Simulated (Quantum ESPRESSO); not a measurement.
Computed results, one entry a study.

## CuH2O2 (Spertiniite): parallel and opposed starts

The structure is orthorhombic, space group Cmc2_1 (No. 36). The conventional cell has a = 2.947 Å, b = 10.593 Å, c = 5.256 Å, α = 90.00°, β = 90.00°, γ = 90.00°. Cu has 5 O at 1.95 to 2.36 Å nearest. Nearest to H lie 1 O at 1.00 Å. H has 1 O at 1.07 Å nearest. Nearest to O lie 2 H at 1.00 to 1.92 Å and 2 Cu at 1.97 Å. O has 1 H at 1.07 Å and 3 Cu at 1.95 to 2.36 Å nearest. Farther neighbours and most contacts between anions are not listed.

```
Cu H O
1.0
     1.47355   -5.29650    0.00000
     1.47355    5.29650    0.00000
     0.00000    0.00000    5.25640
Cu H O
2 4 4
Direct
  0.81800 0.18200 0.25000
  0.18200 0.81800 0.75000
  0.49420 0.50580 0.41180
  0.50580 0.49420 0.91180
  0.09990 0.90010 0.19140
  0.90010 0.09990 0.69140
  0.44170 0.55830 0.25340
  0.55830 0.44170 0.75340
  0.20060 0.79940 0.19670
  0.79940 0.20060 0.69670
```

```yaml
method: LDA; plane waves with GBRV 1.5 LDA potentials, no spin-orbit coupling (and 1 further level or step)
program: Quantum ESPRESSO 7.5
settings_of_one_run: GBRV 1.5 LDA, cutoff 544.23 eV, 8×8×4 k-mesh, 47 bands, fermi-dirac occupations, smearing width 0.05 eV, collinear spin, SCF threshold 2.00e-8, mesh matched on, starting moments 1 1 0 0 0 0 0 0 0 0 μB
cost: 2 runs, 11 min in all on 4 MPI ranks of Intel Xeon at 2.70GHz, shared host (the runs of this entry)
notes: No Hubbard term acts here. In such compounds local and semilocal functionals without one often delocalise the d electrons, and can shrink or lose moments and miss the size, sign and order of the couplings. The smearing term is large for its width, so states at the Fermi level are partly filled: at this level the cell is a metal or has a gap of a few widths at most.
lowest_state_found: non-magnetic (from ferro ++ and antiferro +-)
largest_site_moment: 0.00167 μB
```

The lowest state carries no moment, and no start kept one. Only these 2 starts were compared; other wavevectors, canted and longer-period orders were not.

[Logs and program files are shortened in this print: banners, set-up blocks, solver, clock and traceback lines can be left out without a mark of their own.]

[Logs are printed without paths, hosts, clocks, repeated set-up lines and the standing remarks that a program may print on its own settings, such as how far it seeks lower states.]

[Hosts, paths, dates, database ids (printed as entryN), source tags and the programs' standing remarks are cut or masked in the printed files.]

[Where a cell is said to come from a database of computed structures, the database is the Materials Project.]
